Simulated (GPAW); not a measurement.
An input for GPAW 26.7.0 (GaP (F-43m)):

```python
import json
import numpy as np
from gpaw.mpi import world
from gpaw.response.g0w0 import G0W0

gw = G0W0('full.gpw',
    filename='gw',
    kpts=[0, 12],
    bands=(2, 6),
    ecut=175,
    nbands=212,
    integrate_gamma='WS',
    ppa=True)
gw.calculate()
res = {mode: {k: v for k, v in r.items() if k != 'sigma_eskwn'}
       for mode, r in gw.all_results.items()}

if world.rank == 0:
    with open('result.json', 'w') as f:
        json.dump(res, f, default=lambda x: x.tolist())
```

```sh
mpirun -n 4 gpaw python run.py
```

The stored states that it reads are on a 6×6×6 mesh. Symmetry: F-43m, No. 216, cubic system. Conventional cell: a = 5.450 Å, b = 5.450 Å, c = 5.450 Å, α = 90.00°, β = 90.00°, γ = 90.00°. Nearest to Ga lie 4 P at 2.36 Å. P has 4 Ga at 2.36 Å nearest. Farther neighbours are not listed.

Question: How long will it take on 4 MPI ranks of Intel Xeon Platinum 8259CL at 2.50GHz (Skylake/Cascade Lake), shared host, and how much memory?

It took 5.8 min; on shared hardware allow 2.9 min to 12 min. Peak host memory was 1.1 GiB.

The screening grows as filled bands × empty bands × pairs of k points, times the square of the screening basis for the matrix.

[Paths, hosts, dates, memory and timing lines, banners, echoed tables and standing remarks are left out of the program output.]

[Logs are printed without paths, hosts, clocks, repeated set-up lines and the standing remarks that a program may print on its own settings, such as how far it seeks lower states.]

[Runs of the session that timed out or met a known fault of the program may be left out.]

[Hosts, paths, dates, database ids (printed as entryN), source tags and the programs' standing remarks are cut or masked in the printed files.]
